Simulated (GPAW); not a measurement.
```
Se K-edge XANES of Se on a S site in TiS
1.0
    -3.41700    5.91842    0.00000
    -3.41700   -5.91842    0.00000
     0.00000    3.94561    8.81833
Ti Se S
12 1 11
Direct
  0.38253 0.61747 0.85242
  0.41394 0.13424 0.85453
  0.86576 0.13424 0.85453
  0.86576 0.58606 0.85453
  0.61707 0.38293 0.14878
  0.66296 0.90243 0.14190
  0.09757 0.90243 0.14190
  0.09757 0.33704 0.14190
  0.49942 0.50058 0.50174
  0.50235 0.00286 0.50338
  0.99713 0.00287 0.50338
  0.99714 0.49765 0.50338
  0.22691 0.77309 0.31927
  0.21939 0.27547 0.33155
  0.72453 0.27547 0.33155
  0.72453 0.78061 0.33155
  0.77719 0.22281 0.66843
  0.77321 0.72257 0.67194
  0.27743 0.72257 0.67194
  0.27743 0.22679 0.67194
  0.01392 0.98608 0.95825
  0.00462 0.50893 0.01325
  0.49107 0.50893 0.01325
  0.49107 0.99538 0.01325
# method: X-ray absorption from dipole matrix elements to empty bands, plane-wave PAW LDA (and 2 further levels or steps)
# program: GPAW 26.7.0
# settings of one run: absorber element Se, edge K, core hole XCH, cutoff 400 eV, 3×3×3 k-mesh, smearing width 0.1 eV, charge keyword -1 e, hole distance 6.834 Å, k mesh spectrum 3×3×3, empty bands 227, core width tabulated 2.33 eV
# cost: 7 runs, 87 min in all on 4 MPI ranks of Arm Neoverse N1, shared host (the runs of this entry)
# notes: The script folds with a Gaussian, whereas the core hole’s own line is a Lorentzian, so the onset is too steep and the first peak too high. The mesh is coarse (0.36 Å⁻¹ between points), so small maxima may be mesh ripples.
# absorber and edge: Se K, atom 13 of the ground-state input (counted from 1)
# surroundings: 3 Ti at 2.57 Å and 3 Ti at 2.72 Å (distorted trigonal prismatic; the defect atom itself)
# highest intensity below 24 eV: 9.2 eV above the zero, height 1.48
```

[Logs are printed without paths, hosts, clocks, repeated set-up lines and the standing remarks that a program may print on its own settings, such as how far it seeks lower states.]

[Hosts, paths, dates, database ids (printed as entryN), source tags and the programs' standing remarks are cut or masked in the printed files.]

[Lists of maxima count a maximum above −3 eV only where it reaches 4 % of the highest in the window and stands out from its surroundings by 2 % of it (1.5 % where it reaches 55 %); shoulders and weaker maxima are passed over, and of the rest the first, up to two pre-edge ones and the few strongest are named.]
